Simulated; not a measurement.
# Monolayer Al2ZnS4: surface electronic structure, part 2 of 4

Aim: the bands that angle-resolved photoemission would see on monolayer Al2ZnS4, and the vacuum level.

DFT, PBEsol, plane-wave PAW, default files, scalar-relativistic.

So far, work function, upper face (eV): step 3 (relaxing the atoms) 3.33.

### 4. Bands by layer

The main run: bands along the zone's path, the projected DOS and the planar potential.

Contents of input.yaml:

```yaml
crystal:
  lattice:
    - [3.684873572, 0.0, 0.0]
    - [-1.842436786, 3.191194123, 0.0]
    - [0.0, 0.0, 23.9971466328]
  atoms:
    - { symbol: S, position: [0.0, 0.0, 0.6847307909] }
    - { symbol: Al, position: [0.6666666667, 0.3333333333, 0.6467308386] }
    - { symbol: S, position: [0.6666666667, 0.3333333333, 0.5550948259] }
    - { symbol: Al, position: [0.3333333333, 0.6666666667, 0.4967847335] }
    - { symbol: S, position: [0.0, 0.0, 0.4513760484] }
    - { symbol: Zn, position: [0.0, 0.0, 0.3447139876] }
    - { symbol: S, position: [0.6666666667, 0.3333333333, 0.319322757] }
kpoints:
  mp_grid: { grid: [12, 12, 1] }
scf:
  occupations: { method: fermi_dirac, width: 0.02 }
  n_extra_bands: 8
hamiltonian:
  xc: pbesol
  pseudopotentials: { kind: paw }
output:
  forces: true
  write_potential: true
  volumetric_format: []
  efg: { contact_densities: true }
  dos:
    projected: true
    de: 0.05
    e_range: [-30, 12]
    method: { smearing: { sigma: 0.12, scheme: gaussian } }
  eigenstates:
    kpoints:
      - [0.33333333, 0.33333333, 0.0]
      - [0.31666667, 0.31666667, 0.0]
      - [0.3, 0.3, 0.0]
      - [0.28333333, 0.28333333, 0.0]
      - [0.26666667, 0.26666667, 0.0]
      - [0.25, 0.25, 0.0]
      # [... 40 more points ...]
      - [0.36666667, 0.26666667, 0.0]
      - [0.35, 0.3, 0.0]
    e_range: [-8.0, 6.0]
    unfold:
      supercell_matrix: [[1, 0, 0], [0, 1, 0], [0, 0, 1]]
      layers:
        axis: 3
        edges: [0.145851, 0.396471, 0.458033, 0.541967, 0.603529, 0.854149]
efield:
  axis: 3
  dipole_correction: true
```

Started as:

```bash
> dft run input.yaml --threads 2 --pin off --max-ram 4096MiB --backend cpu --events-out ev --progress --plain --runs-dir out
```

Numbers of over 12 decimals in the logs are rounded to 6 here.

The log of the run:

```text
[...]
Crystal: 7 atoms, lattice volume = 282.186 Å³
Basis set: ecut = 420 eV, 5517 PW (Γ), exchange–correlation on 50×50×324 points (8 copies of the dense FFT grid, shifted against one another)
Bands: 29, of which v1, the nominal top of the filled ones, is band 21 counted from 1 (20 counted from 0)
Symmetry: 6 space group operations
[...]
k-points: 19 of 144 (time reversal used)
[...]
SCF iter   1: F=—  HF=-7875.861971 eV  |F-HF|=—  |Δ(HF+E_count)|=         —  Δρ=3.60e-3  dr2=9.69e-1  ethr=1.77e-3  p=0.161 e·Å  D=1.03e-1 V/Å  ΔV_dip=-2.47 eV  dr2_dipole=5.33e-1  V_vac-E_F(+/−)=3.72/6.20 eV  ⟨swp⟩=10.5  Hψ=3689  notcnv=0  defer=4
[...]
SCF iter  15: F=-7875.744472 eV  HF=-7875.744472 eV  |F-HF|=1.62e-8  |Δ(HF+E_count)|=  7.79e-10  Δρ=6.39e-7  dr2=1.24e-8  ethr=2.38e-10  p=0.219 e·Å  D=1.40e-1 V/Å  ΔV_dip=-3.37 eV  dr2_dipole=6.29e-9  V_vac-E_F(+/−)=3.22/6.59 eV  ⟨swp⟩=21.2  Hψ=4618  notcnv=0
SCF 1 converged in 15 iterations: F = -7875.744472 eV  dr2 = 1.24e-8
[...]
efield: sawtooth ramp at fractional position 0.9520 (kept from the solve that this one continues, or follows in the run), width 0.1000; the density the first Hamiltonian is built on has a dipole p = 0.219 e·Å; the dipole correction subtracts the counter field D = 1.40e-1 V/Å, which shifts the + side's vacuum level by -3.37 eV against the − side's; the planar-averaged density in the ramp window peaks in size at 4.2e-6 e/Å³
SCF converged after 15 iterations
Free energy (F): -7875.744472 eV
[...]
Internal energy: -7875.742777 eV  (E = F + TS)
E sigma→0 (E₀):  -7875.743625 eV
Entropy (-TS):   -0.001695 eV (-0.242 meV/atom)
Fermi energy:    0.832149 eV
Dipole field:    D = 0.140361 V/Å  (p = 0.218888 e·Å, saw-weighted, corrected)
Work function:   Φ+ = 3.2236 eV   Φ− = 6.5919 eV
[...]
--- Forces (eV/Å), atoms counted from 1 ---
  atom   1  S      0.00000000     0.00000000     0.09097857
  atom   2  Al    -0.00000000    -0.00000000     0.01335408
  atom   3  S      0.00000000     0.00000000     0.06057587
  atom   4  Al     0.00000000     0.00000000    -0.03498981
  atom   5  S      0.00000000    -0.00000000     0.00285991
  atom   6  Zn     0.00000000     0.00000000    -0.09245495
  atom   7  S      0.00000000    -0.00000000    -0.04032820
  max |Σ_I F_I| component: 4.53e-6 eV/Å
--- PAW observables at the nuclei: V_zz in 10²¹ V/m², potentials from the cell's mean, atoms counted from 1 ---
  atom   1  S  V_zz =    -8.086855   η = 0.0000   by run symmetry: allowed
            electrostatic potential = -1624.162545 V   contact ρ = 19699.235314 e/Å³
  atom   2  Al V_zz =    -1.827977   η = 0.0000   by run symmetry: allowed
            electrostatic potential = -1218.780097 V   contact ρ = 10041.804721 e/Å³
  atom   3  S  V_zz =    +4.656565   η = 0.0000   by run symmetry: allowed
            electrostatic potential = -1625.072592 V   contact ρ = 19699.376786 e/Å³
  atom   4  Al V_zz =    +1.366712   η = 0.0000   by run symmetry: allowed
            electrostatic potential = -1218.913668 V   contact ρ = 10040.329193 e/Å³
  atom   5  S  V_zz =    -4.851182   η = 0.0000   by run symmetry: allowed
            electrostatic potential = -1625.583131 V   contact ρ = 19700.201657 e/Å³
  atom   6  Zn V_zz =    +9.676283   η = 0.0000   by run symmetry: allowed
            electrostatic potential = -3935.585027 V   contact ρ = 166274.058945 e/Å³
  atom   7  S  V_zz =    -7.347036   η = 0.0000   by run symmetry: allowed
            electrostatic potential = -1627.485887 V   contact ρ = 19699.186569 e/Å³
--- Band table (eV; the first three rows and the last of 19) ---
  k-point 0: bands = [... 17 lower, -1.9073, -0.4324, 0.9326, 0.9968, 0.9968, 2.2654, 2.6720, 3.3881, ... 4 higher]
  k-point 1: bands = [... 17 lower, -1.8450, -0.3576, 0.5239, 0.8701, 1.2912, 2.5433, 2.9416, 3.2077, ... 4 higher]
  k-point 2: bands = [... 17 lower, -1.8153, -0.4655, -0.2404, 0.5491, 1.7595, 2.5518, 2.9841, 3.8293, ... 4 higher]
  k-point 18: bands = [... 17 lower, -3.1854, -2.3170, -1.7437, 0.1790, 1.6082, 3.0283, 4.0156, 4.1345, ... 4 higher]
```

The job ended after 30 s (2 threads of Arm Neoverse V2, shared host; peak memory 0.62 GiB).

Numbers from this step:

```
free energy                                    : -7875.7445 eV
energy at zero smearing                        : -7875.7436 eV
smearing term TS                               : 0.001695 eV
Fermi energy                                   : 0.8321 eV
zero of energy                                 : Fermi level
share of occupied states in no projected shell : 0.0107 of the occupied states in the window
DOS at the Fermi level                         : 0.9046 states/eV/cell
work function, upper face                      : 3.223 eV
work function, lower face                      : 6.593 eV
```

A(k,E), total over k along the path and E. Zero: Fermi level.

Ten even steps from '0' (0.1 eV⁻¹) to '9' (7.0 eV⁻¹), each cell a mean:
```
432100134431112464221000011134
012322223444554410001122211110
222234322243234222210000000222
000011243323332221001210123100
000122112100110011200011111000
221000000110001212212211222222
000000000025663000022222210000
000000001221012221000011100000
112222232210001212443222222211
000001212222222221011222200000
000011011000000001000000020000
111211200000000111200000001211
223221023444543211244433322222
100124543345455532100111121001
222233211332223345542100001222
223320013213432210135544444332
444222343232123234210133333344
322233433432223432345555543223
887789888666666687777777899877
778997776555555567777766678877
222112100000000000221001100122
122210012110001111002200000111
```
Columns: k along the path (Å⁻¹) from 0 to 2.69; rows upwards: E (eV) from -7.7 to 3.49.

A(k,E), top over k along the path and E. Zero: Fermi level.

Ten even steps from '_' (0.01 eV⁻¹) to '@' (2.87 eV⁻¹), each cell a mean:
```
------::____..==****--..__..::**@@**==::..________....::--==
__..--====--------==##@@@@@@%%++..______............::::::__
--------++**==::::--==++======--------::______________==----
____......::==##==--....__....::..____..::::::..::--==::____
______::::--::::==::____________......______..::......______
--::::____________::--______--========......____..::--------
____________________..======::______..====--::::----________
__________________________________________..----..__________
____________________________________________________________
____________________________________________________________
____________________________________________________________
____________________________________________________________
____________________________________________________________
__________......______________....__________________________
......______________..........____....::....____________....
::::..________......--##@@##--::..____..::::----------::::::
::::--------::--++++##++::++##++****==..____..........::::::
__________::++==--##==::::::==##--::==**########++::________
______..--==::--==..__________..==::............::==::..____
....--++--..::--..______________..--::....________..==--....
====--____....______________________::..______________::====
....__________........________......______________________..
```
Columns: k along the path (Å⁻¹) from 0 to 2.69; rows upwards: E (eV) from -7.7 to 3.49.

A(k,E), middle over k along the path and E. Zero: Fermi level.

Ten even steps from '_' (0.01 eV⁻¹) to '@' (1.43 eV⁻¹), each cell a mean:
```
++==::..____..==------::__::----==--::::::..............--++
__..::::......::==++::......::==::______..::------::::::::__
......::------::----**--..--++--::......______________::....
__________..::----==++######++++==::____......__....::______
______..::::::..______..--::______--==::______..__....______
::::..______________________________..--====--::==--::::::::
________________________________________....::::....________
____________________________________________________________
____________________________________________________________
____________________..........______________________________
____________________________________________________________
......______..______..................________________......
......::......--++####@@@@@@##==------==++++++++==--::......
______..--++##**++==**@@%%@@%%%%==::..____......::--::______
------------::....****--::--++++##@@##==::..________..------
..::::--..__..::**==__________--::..--**####****++====--::..
------::::::==++--______________::--..____..::----::::::----
____..::::----::..................::::::::::::::::--..______
::::--::------::..______________....::........__....----::::
**++++++==--::..__________________..::--------::----==++****
........::--..______________________..--..__......____......
--==++==::____::::::....__....::::::__..====..____....::----
```
Columns: k along the path (Å⁻¹) from 0 to 2.69; rows upwards: E (eV) from -7.7 to 3.49.

A(k,E), bottom over k along the path and E. Zero: Fermi level.

Ten even steps from '_' (0.01 eV⁻¹) to '@' (4.65 eV⁻¹), each cell a mean:
```
____________________________________________________________
____________________________________________________________
____________________________________________________________
____________________________________________________________
____________________________________________________________
____________________________________________________________
____________________::++**++::..____________________________
________________::--==::__..------..________________________
::::--::::::--==----..______..--::--++++==--::::----::--::::
__________..--::--::::::::::::::--......::--------__________
________::::__::..______________..::______________::..______
____..--....::..__________________..::______________::::____
::----......__________________________::....________..::--::
::________________________________________________________::
______......________________________....____________________
..........______________________________..::______..........
......______________________________________::::::::..::....
------::::....................................::::::--------
@@@@@@%%%%%%@@@@%%%%%%@@@@@@%%%%%%%%%%@@@@@@@@@@@@@@@@%%@@@@
****##%%%%%%%%%%%%%%%%%%%%%%%%%%%%%%%%%%%%############******
________________......................______________________
____________________________________________________________
```
Columns: k along the path (Å⁻¹) from 0 to 2.69; rows upwards: E (eV) from -7.7 to 3.49.

Peaks of A(k,E) at the labelled points: for each region the eleven nearest the zero at most, each over 6 % of that point's highest, and the highest may be left out; weight and spread sum the levels within three half widths or 0.3 eV, so near peaks share levels. Peaks of the spectral function, the first 40 of 100 rows:

```csv
point,weight on,E (eV),A (1/eV),weight near the peak,rms spread of levels (eV)
K,total,-4.3,4.425,2,0.146
K,total,-4.02,4.414,2,0.146
K,total,-3.14,4.106,1,0
K,total,-2.58,4.106,1,0
K,total,-0.66,3.998,1,0
K,total,0.78,4.021,1,0
K,total,2.2,4.056,1,0
K,total,3.2,5.416,2,0.059
K,total,3.28,5.406,2,0.059
K,top,-6,0.427,0.109,0.043
K,top,-4.96,1.884,0.464,0.003
K,top,-4.32,1.832,0.45,0
K,top,-4.02,0.652,0.577,0.121
K,top,0.78,2.123,0.53,0
K,top,2.2,2.868,0.714,0
K,top,3.3,2.051,0.717,0.059
K,middle,-4.96,1.371,0.341,0.003
K,middle,-4.3,0.463,0.432,0.116
K,middle,-4.02,1.424,0.432,0.116
K,middle,-3.14,0.111,0.018,0
K,middle,-2.58,0.977,0.243,0
K,middle,0.78,0.799,0.2,0
K,middle,2.2,0.47,0.114,0
K,middle,3.2,1.385,0.508,0.059
K,middle,3.28,1.336,0.508,0.059
K,bottom,-6.34,6.331,3.554,0.148
K,bottom,-6.06,8.675,3.37,0.126
K,bottom,-5.52,4.249,0.987,0
K,bottom,-4.96,2.002,0.458,0.002
K,bottom,-4.32,1.478,0.35,0
K,bottom,-3.14,3.805,0.956,0
K,bottom,-2.58,1.11,0.255,0
K,bottom,-0.66,3.812,0.962,0
Γ,total,-4.56,8.071,2,0
Γ,total,-3.76,4.334,1,0
Γ,total,-3.24,8.316,2,0
Γ,total,-2.74,8.238,2,0
Γ,total,-1.26,4.069,1,0
Γ,total,0.16,10.56,3,0.03
Γ,total,1.44,4.222,1,0
```

The DOS has structure finer than the step of the table below, so its rows give means over 0.5 eV, whole bins alone (the curve runs from -17.9 to 3.27 eV). Peaks (eV: height): total -13.53: 5.94, -6.42: 15.5, -6.03: 17.8, -2.83: 6.02; S 3p -6.53: 4.37, -4.92: 4.39, -2.83: 5.42, -0.82: 4.60; Zn 3d -6.03: 14.5; Al 3p -6.53: 1.08, 0.78: 1.19, 2.17: 1.23, 2.98: 2.21; S 3s -15.03: 2.82, -14.32: 2.07, -13.53: 4.77, -11.72: 3.09.

* holds the states left over by the projection beside any projected weight of its own. Table of DOS by E, zero at the Fermi level; means over each step; 7 of 8 lines; values in states/eV/cell:

```csv
E (eV),total,S 3p,Zn 3d,Al 3p,S 3s,Al 3s,Zn 4p*
-17.0,0,0,0,0,0,0,0
-16.5,0.0206,3.2e-4,0,0.00111,0.0132,0.00595,0
-16.0,0.748,0.0132,0,0.0883,0.476,0.168,0
-15.5,1.70,0.0307,1.4e-4,0.312,1.12,0.225,0
-15.0,3.00,0.0385,3.4e-4,0.628,2.12,0.198,0
-14.5,2.07,0.0224,4.0e-4,0.494,1.45,0.0966,0
-14.0,1.11,0.0122,6.5e-4,0.237,0.815,0.0366,0
-13.5,3.32,0.0337,0.00644,0.504,2.64,0.0941,0
-13.0,0.0374,3.0e-4,2.4e-4,0.00462,0.0293,6.4e-4,0
-12.5,0.801,0.00858,0.0232,9.3e-4,0.585,0.00179,0
-12.0,2.20,0.0251,0.116,0.00191,1.84,0.00120,0.00592
-11.5,0.994,0.00890,0.0668,7.9e-4,0.882,1.4e-4,0.00483
-11.0,2.4e-5,0,0,0,2.2e-5,0,0
-10.5,0,0,0,0,0,0,0
-10.0,0,0,0,0,0,0,0
-9.5,0,0,0,0,0,0,0
-9.0,0.248,0.151,5.4e-5,0.0211,0.00358,0.0698,0.00248
-8.5,1.78,1.08,0.00101,0.122,0.0500,0.514,0.0165
-8.0,2.10,1.28,0.0195,0.128,0.132,0.529,0.0145
-7.5,2.06,1.25,0.0299,0.162,0.113,0.491,0.0131
-7.0,1.31,0.777,0.138,0.183,0.0490,0.148,0.0113
-6.5,11.4,3.32,6.92,0.762,0.109,0.113,0.0481
-6.0,13.1,2.36,9.76,0.523,0.140,0.130,0.0424
-5.5,5.43,2.93,1.42,0.636,0.222,0.165,0.0441
-5.0,4.19,3.11,0.214,0.503,0.101,0.0533,0.0497
-4.5,4.43,3.37,0.178,0.498,0.0863,0.0369,0.0528
-4.0,3.76,2.98,0.151,0.283,0.123,0.0306,0.0571
-3.5,3.50,2.97,0.0711,0.179,0.106,0.0264,0.0656
-3.0,4.13,3.69,0.130,0.126,0.0462,0.0229,0.0950
-2.5,2.35,2.02,0.130,0.0522,0.0321,0.00912,0.0699
-2.0,1.04,0.831,0.0960,0.00368,0.0243,0.00464,0.0503
-1.5,1.32,1.11,0.103,0.00607,0.0187,0.00611,0.0574
-1.0,3.72,3.20,0.197,0.0501,0.0764,0.0285,0.107
-0.5,1.74,1.52,0.107,0.0180,0.0178,0.00802,0.0552
0.0,0.996,0.432,0.0450,0.261,0.0691,0.0873,0.101
0.5,1.76,0.340,0.00332,0.565,0.139,0.420,0.289
1.0,2.61,0.565,0.00179,0.749,0.151,0.693,0.450
1.5,2.26,0.528,0.00141,0.386,0.141,0.752,0.445
2.0,3.72,0.874,0.00182,0.895,0.290,1.02,0.634
2.5,1.51,0.280,5.5e-4,0.619,0.0915,0.241,0.280
3.0,4.11,0.402,0.00188,1.69,0.227,0.165,1.59
```

[end of part 2 of 4]

[Logs are printed without paths, hosts, clocks, repeated set-up lines and the standing remarks that a program may print on its own settings, such as how far it seeks lower states.]

[Hosts, paths, dates, database ids (printed as entryN), source tags and the programs' standing remarks are cut or masked in the printed files.]

[Maps of the electrostatic potential energy from the program leave out the sawtooth potential of an applied field or a dipole correction, so their vacuum need not be flat; work functions include it.]
